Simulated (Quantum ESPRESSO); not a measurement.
# Angle-resolved view of the (100) face of fcc Cu (8-atom slab), part 3 of 5

How far below the vacuum do the levels of the (100) face of fcc Cu (8-atom slab) lie, and where along the normal do they sit?

From the literature, measured:
- Work function, clean Cu(100) surface: 4.65 eV (UPS (He I) secondary electron cut-off, normal emission; single crystal cleaned by Ar+ bombardment and annealing in UHV). “Self-assembly of the chiral donor-acceptor molecule DCzDCN on Cu(100)”, 2023, arxiv:2310.19534.
- Work function, bare Cu(100) surface: 4.73 eV (clean single crystal surface, literature value; cited literature value, quoted in passing; measurement method and temperature not given). Quoted in “Contrasting Mechanisms for Photodissociation of Methyl Halides Adsorbed on Thin Films of C6H6 and C6F6”, 2021, arxiv:2101.10381.

Quantum ESPRESSO 7.5; DFT, PBEsol, plane waves, ultrasoft GBRV pseudopotentials, scalar-relativistic.

So far, work function, upper face (eV): step 4 (planar potential and vacuum level) 4.65.

## 5. Projected DOS and spectra

projwfc.x splits the states by atom and shell, which the spectra need, since each shell has its own cross section.

The input, projwfc.in:

```
&projwfc
  prefix = 'pes'
  outdir = './tmp'
  filpdos = 'pes'
  ngauss = 0
  degauss = 0.01102
  DeltaE = 0.05
  Emin = -23.47
  Emax = 18.53
/
```

Started as:

```
$ OMP_NUM_THREADS=1 mpirun -n 4 projwfc.x -in projwfc.in > projwfc.out
```

What it wrote:

```text
[banner, memory and clock lines left out]
Program PROJWFC v.7.5 starts

          URL

     ./tmp/pes.save/

     IMPORTANT: XC functional enforced from input :
     Exchange-correlation= PBESOL
                           (   1   4  10   8   0   0   0)
     Any further DFT definition will be discarded
     Please, verify this is what you really want

     negative rho (up, down):  7.262E-05 0.000E+00

     Gaussian broadening (read from input): ngauss,degauss=   0    0.011020

     Calling projwave ....
     one sub-group per band group will be used

     linear algebra parallelized on   4 procs

  Problem Sizes
  natomwfc =          104
  nx       =           52
  nbnd     =           84
  nkstot   =           36
  npwx     =         1306
  nkb      =          144

     Atomic states used for projection
     (read from pseudopotential files):

     state #   1: atom   1 (Cu ), wfc  1 (l=0 m= 1)
     state #   2: atom   1 (Cu ), wfc  2 (l=1 m= 1)
     state #   3: atom   1 (Cu ), wfc  2 (l=1 m= 2)
     state #   4: atom   1 (Cu ), wfc  2 (l=1 m= 3)
     state #   5: atom   1 (Cu ), wfc  3 (l=2 m= 1)
     state #   6: atom   1 (Cu ), wfc  3 (l=2 m= 2)
     state #   7: atom   1 (Cu ), wfc  3 (l=2 m= 3)
     state #   8: atom   1 (Cu ), wfc  3 (l=2 m= 4)
     state #   9: atom   1 (Cu ), wfc  3 (l=2 m= 5)
     state #  10: atom   1 (Cu ), wfc  4 (l=0 m= 1)
     state #  11: atom   1 (Cu ), wfc  5 (l=1 m= 1)
     state #  12: atom   1 (Cu ), wfc  5 (l=1 m= 2)
     state #  13: atom   1 (Cu ), wfc  5 (l=1 m= 3)
     state #  14: atom   2 (Cu ), wfc  1 (l=0 m= 1)
     state #  15: atom   2 (Cu ), wfc  2 (l=1 m= 1)
     state #  16: atom   2 (Cu ), wfc  2 (l=1 m= 2)
[...]
state #  97: atom   8 (Cu ), wfc  3 (l=2 m= 2)
     state #  98: atom   8 (Cu ), wfc  3 (l=2 m= 3)
     state #  99: atom   8 (Cu ), wfc  3 (l=2 m= 4)
     state # 100: atom   8 (Cu ), wfc  3 (l=2 m= 5)
     state # 101: atom   8 (Cu ), wfc  4 (l=0 m= 1)
     state # 102: atom   8 (Cu ), wfc  5 (l=1 m= 1)
     state # 103: atom   8 (Cu ), wfc  5 (l=1 m= 2)
     state # 104: atom   8 (Cu ), wfc  5 (l=1 m= 3)

 k =   0.0000000000  0.0000000000  0.0000000000
==== e(   1) =  -105.78735 eV ====
     psi = 0.470*[#  14]+0.470*[#  79]+0.011*[#  27]+0.011*[#  66]+0.007*[#  37]
          +0.007*[#  76]+0.007*[#  11]+0.007*[# 102]+0.002*[#  10]+0.002*[# 101]
          +0.001*[#  36]+0.001*[#  75]
    |psi|^2 = 1.000
==== e(   2) =  -105.78735 eV ====
     psi = 0.470*[#  14]+0.470*[#  79]+0.011*[#  27]+0.011*[#  66]+0.008*[#  37]
          +0.008*[#  76]+0.007*[#  11]+0.007*[# 102]+0.002*[#  10]+0.002*[# 101]
          +0.002*[#  50]+0.002*[#  63]
    |psi|^2 = 1.000
==== e(   3) =  -105.75014 eV ====
     psi = 0.445*[#  27]+0.445*[#  66]+0.027*[#  40]+0.027*[#  53]+0.011*[#  14]
          +0.011*[#  79]+0.008*[#  24]+0.008*[#  89]+0.002*[#  50]+0.002*[#  63]
          +0.002*[#  49]+0.002*[#  62]+0.002*[#  37]+0.002*[#  76]+0.001*[#  23]
          +0.001*[#  88]
    |psi|^2 = 1.000
==== e(   4) =  -105.74975 eV ====
     psi = 0.453*[#  27]+0.453*[#  66]+0.013*[#  40]+0.013*[#  53]+0.013*[#  50]
          +0.013*[#  63]+0.012*[#  14]+0.012*[#  79]+0.007*[#  24]+0.007*[#  89]

    |psi|^2 = 1.000
==== e(   5) =  -105.72408 eV ====
     psi = 0.451*[#  40]+0.451*[#  53]+0.027*[#  27]+0.027*[#  66]+0.010*[#  50]
          +0.010*[#  63]+0.010*[#  37]+0.010*[#  76]+0.002*[#  36]+0.002*[#  75]

    |psi|^2 = 1.000
==== e(   6) =  -105.71506 eV ====
     psi = 0.472*[#  40]+0.472*[#  53]+0.016*[#  27]+0.016*[#  66]+0.005*[#  37]
          +0.005*[#  76]+0.004*[#  50]+0.004*[#  63]+0.001*[#  49]+0.001*[#  62]

    |psi|^2 = 1.000
==== e(   7) =  -105.28876 eV ====
     psi = 0.487*[#   1]+0.487*[#  92]+0.010*[#  24]+0.010*[#  89]+0.002*[#  23]
          +0.002*[#  88]
    |psi|^2 = 1.000
==== e(   8) =  -105.28876 eV ====
     psi = 0.487*[#   1]+0.487*[#  92]+0.010*[#  24]+0.010*[#  89]+0.002*[#  23]
          +0.002*[#  88]
    |psi|^2 = 1.000
==== e(   9) =   -63.35359 eV ====
     psi = 0.303*[#  15]+0.303*[#  80]+0.156*[#  28]+0.156*[#  67]+0.037*[#  41]
          +0.037*[#  54]+0.001*[#   2]+0.001*[#  93]+0.001*[#  37]+0.001*[#  76]

    |psi|^2 = 1.000
==== e(  10) =   -63.35157 eV ====
     psi = 0.342*[#  15]+0.342*[#  80]+0.144*[#  28]+0.144*[#  67]+0.011*[#  41]
          +0.011*[#  54]+0.001*[#   2]+0.001*[#  93]+0.001*[#  37]+0.001*[#  76]

    |psi|^2 = 1.000
==== e(  11) =   -63.31041 eV ====
     psi = 0.254*[#  41]+0.254*[#  54]+0.153*[#  15]+0.153*[#  80]+0.090*[#  28]
          +0.090*[#  67]+0.001*[#  50]+0.001*[#  63]
    |psi|^2 = 1.000
==== e(  12) =   -63.30352 eV ====
     psi = 0.227*[#  16]+0.227*[#  17]+0.227*[#  81]+0.227*[#  82]+0.022*[#  29]
          +0.022*[#  30]+0.022*[#  68]+0.022*[#  69]+0.001*[#  42]+0.001*[#  43]
          +0.001*[#  55]+0.001*[#  56]
    |psi|^2 = 1.000
==== e(  13) =   -63.30352 eV ====
     psi = 0.227*[#  16]+0.227*[#  17]+0.227*[#  81]+0.227*[#  82]+0.022*[#  29]
          +0.022*[#  30]+0.022*[#  68]+0.022*[#  69]+0.001*[#  42]+0.001*[#  43]
          +0.001*[#  55]+0.001*[#  56]
    |psi|^2 = 1.000
==== e(  14) =   -63.30345 eV ====
     psi = 0.228*[#  16]+0.228*[#  17]+0.228*[#  81]+0.228*[#  82]+0.021*[#  29]
          +0.021*[#  30]+0.021*[#  68]+0.021*[#  69]
    |psi|^2 = 1.000
==== e(  15) =   -63.30345 eV ====
     psi = 0.228*[#  16]+0.228*[#  17]+0.228*[#  81]+0.228*[#  82]+0.021*[#  29]
          +0.021*[#  30]+0.021*[#  68]+0.021*[#  69]
    |psi|^2 = 1.000
==== e(  16) =   -63.29361 eV ====
     psi = 0.263*[#  28]+0.263*[#  67]+0.147*[#  15]+0.147*[#  80]+0.088*[#  41]
          +0.088*[#  54]
    |psi|^2 = 1.000
[...]
+0.067*[#  43]+0.067*[#  55]+0.067*[#  56]+0.020*[#  16]+0.020*[#  17]
          +0.020*[#  81]+0.020*[#  82]
[...]
+0.067*[#  43]+0.067*[#  55]+0.067*[#  56]+0.020*[#  16]+0.020*[#  17]
          +0.020*[#  81]+0.020*[#  82]
[...]
+0.025*[#  43]+0.025*[#  55]+0.025*[#  56]+0.021*[#  16]+0.021*[#  17]
          +0.021*[#  81]+0.021*[#  82]
[...]
+0.025*[#  43]+0.025*[#  55]+0.025*[#  56]+0.021*[#  16]+0.021*[#  17]
          +0.021*[#  81]+0.021*[#  82]
[...]
+0.040*[#  80]
[...]
+0.066*[#  30]+0.066*[#  68]+0.066*[#  69]+0.002*[#  16]+0.002*[#  17]
          +0.002*[#  81]+0.002*[#  82]
[...]
+0.002*[#  81]+0.002*[#  82]
[...]
+0.007*[#  80]
[...]
+0.025*[#  30]+0.025*[#  68]+0.025*[#  69]
[...]
+0.025*[#  30]+0.025*[#  68]+0.025*[#  69]
[...]
+0.114*[#  86]+0.018*[#   8]+0.018*[#  99]
[...]
+0.045*[#  99]+0.031*[#  47]+0.031*[#  60]
[...]
+0.078*[#  99]
[...]
+0.107*[#  86]+0.106*[#   8]+0.106*[#  99]
[...]
+0.100*[#  60]+0.006*[#  21]+0.006*[#  86]
[...]
+0.054*[#  73]+0.025*[#  21]+0.025*[#  86]
[...]
+0.006*[#  98]
[...]
+0.006*[#  98]
[...]
+0.067*[#  73]+0.009*[#  47]+0.009*[#  60]
[...]
+0.017*[#  59]
[...]
+0.017*[#  59]
[...]
+0.109*[#  73]+0.097*[#  47]+0.097*[#  60]
[...]
+0.001*[#  78]
[...]
+0.001*[#  78]
[...]
+0.004*[#  11]+0.004*[# 102]
[...]
+0.053*[#  98]
[...]
+0.053*[#  98]
[...]
+0.001*[#  36]+0.001*[#  75]+0.001*[#  83]
[...]
+0.137*[#  87]+0.011*[#   9]+0.011*[# 100]
[...]
+0.032*[#  61]+0.022*[#   9]+0.022*[# 100]
[...]
+0.002*[#  50]+0.002*[#  63]+0.002*[#  49]+0.002*[#  62]
[...]
+0.001*[#  51]+0.001*[#  52]+0.001*[#  64]+0.001*[#  65]
[...]
+0.001*[#  51]+0.001*[#  52]+0.001*[#  64]+0.001*[#  65]
[...]
+0.139*[#  74]+0.040*[#   9]+0.040*[# 100]
[...]
+0.002*[#  14]+0.002*[#  79]+0.001*[#  40]+0.001*[#  53]
[...]
+0.002*[#  14]+0.002*[#  79]+0.002*[#  49]+0.002*[#  62]
[...]
+0.003*[#   5]+0.003*[#  96]
[...]
+0.005*[#  23]+0.005*[#  88]+0.001*[#  10]+0.001*[# 101]
[...]
k =   0.0000000000  0.0714285714  0.0000000000
[...]
+0.001*[#  50]+0.001*[#  63]
[...]
+0.021*[#  68]+0.021*[#  69]+0.009*[#  41]+0.009*[#  54]
[...]
+0.006*[#  29]+0.006*[#  30]+0.006*[#  68]+0.006*[#  69]
[...]
+0.005*[#  42]+0.005*[#  43]+0.005*[#  55]+0.005*[#  56]
[...]
+0.029*[#  41]+0.029*[#  54]+0.005*[#  15]+0.005*[#  80]
[...]
+0.004*[#  41]+0.004*[#  54]+0.001*[#  15]+0.001*[#  80]
[...]
psi = 0.249*[#   3]+0.249*[#   4]+0.249*[#  94]+0.249*[#  95]
[...]
psi = 0.249*[#   3]+0.249*[#   4]+0.249*[#  94]+0.249*[#  95]
[...]
psi = 0.249*[#   3]+0.249*[#   4]+0.249*[#  94]+0.249*[#  95]
[...]
psi = 0.249*[#   3]+0.249*[#   4]+0.249*[#  94]+0.249*[#  95]
[...]
psi = 0.496*[#   2]+0.496*[#  93]+0.002*[#  15]+0.002*[#  80]
[...]
psi = 0.496*[#   2]+0.496*[#  93]+0.002*[#  15]+0.002*[#  80]
[...]
+0.003*[#  24]+0.003*[#  89]+0.001*[#   1]+0.001*[#  92]
[...]
+0.002*[#   6]+0.002*[#   7]+0.002*[#  97]+0.002*[#  98]
[...]
k =   0.0000000000  0.1428571429  0.0000000000
[...]
psi = 0.249*[#   3]+0.249*[#   4]+0.249*[#  94]+0.249*[#  95]
[...]
psi = 0.249*[#   3]+0.249*[#   4]+0.249*[#  94]+0.249*[#  95]
[...]
psi = 0.249*[#   3]+0.249*[#   4]+0.249*[#  94]+0.249*[#  95]
[...]
psi = 0.249*[#   3]+0.249*[#   4]+0.249*[#  94]+0.249*[#  95]
[...]
psi = 0.496*[#   2]+0.496*[#  93]+0.002*[#  15]+0.002*[#  80]
[...]
psi = 0.496*[#   2]+0.496*[#  93]+0.002*[#  15]+0.002*[#  80]
[...]
+0.004*[#  99]+0.003*[#  18]+0.003*[#  83]
[...]
+0.001*[#  39]+0.001*[#  77]+0.001*[#  78]
[...]
+0.001*[#  21]+0.001*[#  86]
[...]
+0.001*[#  58]+0.001*[#  59]
[...]
+0.001*[#  37]+0.001*[#  76]
[...]
+0.004*[#  58]+0.004*[#  59]
[...]
+0.001*[#  79]+0.001*[#  84]+0.001*[#  85]
[...]
+0.001*[# 104]
[...]
+0.001*[#  90]+0.001*[#  91]
[...]
+0.002*[#  96]+0.
[... cut ...]
]+0.048*[#  32]+0.048*[#  33]
[...]
+0.001*[#  26]+0.001*[#  90]+0.001*[#  91]
[...]
+0.001*[#  35]+0.001*[#  74]+0.001*[#  83]+0.001*[#  10]
[...]
+0.001*[#  90]+0.001*[#  91]
[...]
+0.001*[#  36]+0.001*[#  75]+0.001*[#  31]+0.001*[#  70]
[...]
+0.001*[#  59]+0.001*[#  62]+0.001*[#  70]
[...]
+0.001*[#  83]
[...]
+0.003*[#  51]+0.003*[#  52]+0.003*[#  64]+0.003*[#  65]
[...]
+0.001*[#  99]
[...]
+0.001*[#  10]
[...]
+0.001*[#  89]
[...]
+0.001*[#  35]+0.001*[#  74]
[...]
+0.027*[#   9]+0.027*[# 100]+0.002*[#  10]+0.002*[# 101]
[...]
+0.001*[#   7]+0.001*[#  97]+0.001*[#  98]
[...]
+0.001*[#  59]
[...]
+0.001*[#  32]+0.001*[#  33]+0.001*[#  71]+0.001*[#  72]
[...]
+0.001*[# 100]+0.001*[# 103]+0.001*[# 104]
[...]
|psi|^2 = 0.997
==== e(  68) =     4.96007 eV ====
     psi = 0.476*[#  47]+0.476*[#  60]+0.013*[#  34]+0.013*[#  73]+0.004*[#  45]
          +0.004*[#  46]+0.004*[#  58]+0.004*[#  59]
    |psi|^2 = 0.998
==== e(  69) =     4.96601 eV ====
     psi = 0.348*[#  47]+0.348*[#  60]+0.052*[#  34]+0.052*[#  73]+0.022*[#  21]
[...]
+0.003*[#   6]+0.003*[#   7]+0.003*[#  97]+0.003*[#  98]
    |psi|^2 = 0.998
==== e(  70) =     5.01413 eV ====
     psi = 0.081*[#  45]+0.081*[#  46]+0.081*[#  58]+0.081*[#  59]+0.074*[#  34]
[...]
+0.002*[# 104]
    |psi|^2 = 0.998
==== e(  71) =     5.28984 eV ====
     psi = 0.442*[#   8]+0.442*[#  99]+0.010*[#  21]+0.010*[#  86]+0.010*[#  19]
[...]
+0.002*[#  12]+0.002*[#  13]+0.002*[# 103]+0.002*[# 104]
    |psi|^2 = 0.998
==== e(  72) =     5.30633 eV ====
     psi = 0.417*[#   8]+0.417*[#  99]+0.015*[#  19]+0.015*[#  20]+0.015*[#  84]
[...]
+0.001*[# 104]
    |psi|^2 = 0.998
==== e(  73) =     6.90756 eV ====
     psi = 0.068*[#  51]+0.068*[#  52]+0.068*[#  64]+0.068*[#  65]+0.056*[#  38]
[...]
+0.001*[#   5]+0.001*[#  96]
    |psi|^2 = 0.999
==== e(  74) =     7.74170 eV ====
     psi = 0.065*[#  25]+0.065*[#  26]+0.065*[#  90]+0.065*[#  91]+0.047*[#  38]
[...]
+0.007*[# 100]+0.006*[#  32]+0.006*[#  33]+0.006*[#  71]+0.006*[#  72]
          +0.003*[#  50]+0.003*[#  63]+0.002*[#  49]+0.002*[#  62]+0.002*[#   5]
          +0.002*[#  18]+0.002*[#  83]+0.002*[#  96]+0.002*[#  48]+0.002*[#  61]
          +0.002*[#  31]+0.002*[#  70]+0.001*[#  37]+0.001*[#  76]
    |psi|^2 = 0.999
==== e(  75) =     8.71741 eV ====
     psi = 0.088*[#  51]+0.088*[#  52]+0.088*[#  64]+0.088*[#  65]+0.072*[#  38]
          +0.072*[#  39]+0.072*[#  77]+0.072*[#  78]+0.043*[#  25]+0.043*[#  26]
          +0.043*[#  90]+0.043*[#  91]+0.017*[#  12]+0.017*[#  13]+0.017*[# 103]
          +0.017*[# 104]+0.015*[#  47]+0.015*[#  60]+0.012*[#  34]+0.012*[#  73]
          +0.007*[#  21]+0.007*[#  86]+0.005*[#   6]+0.005*[#   7]+0.005*[#  97]
          +0.005*[#  98]+0.004*[#   8]+0.004*[#  99]+0.003*[#  19]+0.003*[#  20]
          +0.003*[#  84]+0.
```

Wall time 3.5 s (4 MPI ranks of Intel Xeon Platinum 8488C (Sapphire Rapids), shared host).

This step gave:

```
zero of energy                                 : Fermi level
share of occupied states in no projected shell : 0.0074 of the occupied states in the window
DOS at the Fermi level                         : 2.272 states/eV/cell
```

The DOS has structure finer than the step of the table below, so its rows give means over 0.5 eV, whole bins alone (the curve runs from -11.3 to 4.23 eV). Peaks (eV: height): total -1.67: 36.3; Cu 3d -1.67: 35.4; Cu 4p -4.27: 1.88, -3.17: 1.97, 1.53: 1.75, 2.63: 1.75; Cu 4s -7.57: 0.542, -6.27: 0.679, -4.97: 1.35, 3.63: 0.773.

The DOS by E, zero at the Fermi level; means over each step; values in states/eV/cell:

```csv
E (eV),total,Cu 3d,Cu 4p,Cu 4s
-10.5,0,0,0,0
-10.0,3.4e-4,0,2.3e-5,3.2e-4
-9.5,0.122,6.1e-5,0.0159,0.106
-9.0,0.417,1.0e-3,0.107,0.309
-8.5,0.561,0.00409,0.203,0.353
-8.0,0.741,0.0120,0.314,0.415
-7.5,0.886,0.0273,0.416,0.442
-7.0,1.11,0.0624,0.538,0.505
-6.5,1.48,0.151,0.725,0.606
-6.0,1.64,0.294,0.750,0.589
-5.5,3.00,1.00,1.09,0.893
-5.0,6.51,3.88,1.31,1.24
-4.5,12.2,9.46,1.51,1.05
-4.0,15.6,13.4,1.64,0.377
-3.5,18.9,16.9,1.71,0.0987
-3.0,25.5,23.5,1.62,0.150
-2.5,25.3,23.9,1.01,0.130
-2.0,29.3,28.2,0.787,0.145
-1.5,24.8,24.0,0.565,0.170
-1.0,3.89,2.98,0.693,0.216
-0.5,2.64,1.43,0.956,0.244
0.0,2.50,1.17,1.07,0.255
0.5,2.29,0.865,1.17,0.252
1.0,2.35,0.755,1.33,0.251
1.5,2.44,0.666,1.51,0.256
2.0,1.83,0.410,1.25,0.156
2.5,2.18,0.458,1.51,0.183
3.0,1.41,0.270,0.983,0.138
3.5,2.48,0.420,1.39,0.618
```

Sums over each group's atoms; a table of it gives point samples, which can step over narrow peaks. The DOS of the group by E, zero at the Fermi level; 7 of 15 lines; values in states/eV:

```csv
E (eV),other layers: Cu 3d,middle: Cu 3d,layer 1: Cu 3d,layer 2: Cu 3d,layer 3: Cu 3d,other layers: Cu 4p,middle: Cu 4p
-11.22,0,0,0,0,0,0,0
-10.62,0,0,0,0,0,0,0
-10.02,0,0,0,0,0,0,0
-9.42,3.7e-5,0,1.6e-5,1.5e-5,6.7e-6,0.00850,0.00534
-8.82,6.2e-4,4.0e-4,1.9e-4,2.5e-4,1.8e-4,0.0488,0.0617
-8.22,0.00185,0.00172,5.6e-4,6.9e-4,6.0e-4,0.0709,0.0681
-7.62,0.00848,0.00692,0.00199,0.00298,0.00351,0.152,0.113
-6.82,0.0262,0.0203,0.00576,0.00850,0.0120,0.202,0.143
-6.22,0.0780,0.0595,0.0154,0.0281,0.0346,0.306,0.202
-5.62,0.271,0.208,0.0452,0.0941,0.132,0.419,0.331
-5.02,1.28,1.17,0.158,0.533,0.589,0.488,0.371
-4.42,4.14,2.75,0.590,1.96,1.59,0.600,0.357
-3.82,4.74,3.42,1.19,1.99,1.56,0.546,0.381
-3.22,7.7,6.12,1.76,2.57,3.36,0.689,0.583
-2.62,8.31,5.45,3.70,2.40,2.21,0.355,0.291
-2.02,10.7,5.92,4.63,2.80,3.23,0.333,0.119
-1.42,7.94,3.37,3.69,2.31,1.94,0.202,0.0986
-0.82,0.771,0.483,0.256,0.266,0.249,0.329,0.198
-0.22,0.597,0.443,0.188,0.188,0.221,0.473,0.277
-0.02,0.408,0.264,0.111,0.154,0.142,0.411,0.208
0.58,0.313,0.237,0.0896,0.113,0.111,0.452,0.283
1.18,0.204,0.159,0.0547,0.0706,0.0782,0.413,0.238
1.78,0.158,0.114,0.0488,0.0553,0.0536,0.475,0.233
2.38,0.151,0.114,0.0422,0.0541,0.0544,0.546,0.309
2.98,0.103,0.0805,0.0311,0.0324,0.0392,0.426,0.181
3.58,0.183,0.0877,0.0741,0.0579,0.0507,0.576,0.299
4.18,0.140,0.0587,0.0600,0.0421,0.0378,0.537,0.222
```

This run's widths, added to any smearing of the DOS itself: Gaussian 0.6 eV, Lorentzian 0.1 eV plus 0.08 an eV of depth. The intensity by binding energy, zero at the Fermi level; values in % of the maximum within 13 eV:

```csv
binding energy (eV),21.2 eV,40.8 eV,1486.7 eV,5950 eV,8047.8 eV
-1.0,1.18,1.12,1.21,1.38,1.49
-0.5,1.90,1.79,1.96,2.36,2.65
0.0,5.20,4.72,5.48,7.91,9.66
0.5,10.3,9.67,10.8,14.7,17.5
1.0,27.0,27.4,27.0,29.8,31.9
1.5,79.0,80.1,78.6,79.2,79.8
2.0,99.2,98.8,99.3,99.4,99.4
2.5,87.6,84.7,88.7,89.5,89.9
3.0,75.8,67.2,78.8,81.0,81.9
3.5,59.1,50.2,62.2,65.8,67.7
4.0,45.1,37.6,48.0,55.3,60.4
4.5,31.3,25.2,34.1,46.8,56.2
5.0,16.6,13.0,18.9,33.1,43.9
5.5,7.83,6.07,9.34,21.4,30.7
6.0,3.96,3.09,4.98,14.6,22.0
6.5,2.37,1.86,3.18,11.5,17.8
7.0,1.58,1.24,2.26,9.49,15.1
7.5,1.13,0.892,1.71,8.07,13.0
8.0,0.848,0.673,1.35,6.88,11.2
8.5,0.653,0.525,1.07,5.65,9.26
9.0,0.513,0.421,0.824,4.26,6.96
9.5,0.408,0.342,0.595,2.61,4.20
10.0,0.334,0.285,0.431,1.42,2.19
10.5,0.283,0.244,0.339,0.882,1.31
11.0,0.244,0.212,0.283,0.640,0.918
```

Maxima picked by a test of local sharpness, so broad peaks and shoulders can be missing; peaks within 0.45 eV of a curve's cut are left out. Valence peaks, by row:

```csv
photon energy (eV),binding energy (eV),height (% of the maximum within 13 eV),main shell,its share (%)
21.2,1.899,100,Cu 3d,99.74
40.8,1.899,100,Cu 3d,99.94
1487,1.899,100,Cu 3d,99.53
5950,1.899,100,Cu 3d,96.36
8048,1.899,100,Cu 3d,94.1
```

[end of part 3 of 5]

[Logs are printed without paths, hosts, clocks, repeated set-up lines and the standing remarks that a program may print on its own settings, such as how far it seeks lower states.]

[Hosts, paths, dates, database ids (printed as entryN), source tags and the programs' standing remarks are cut or masked in the printed files.]

[Maps of the electrostatic potential energy from the unnamed code leave out the sawtooth potential of an applied field or a dipole correction, so their vacuum need not be flat; work functions include it.]
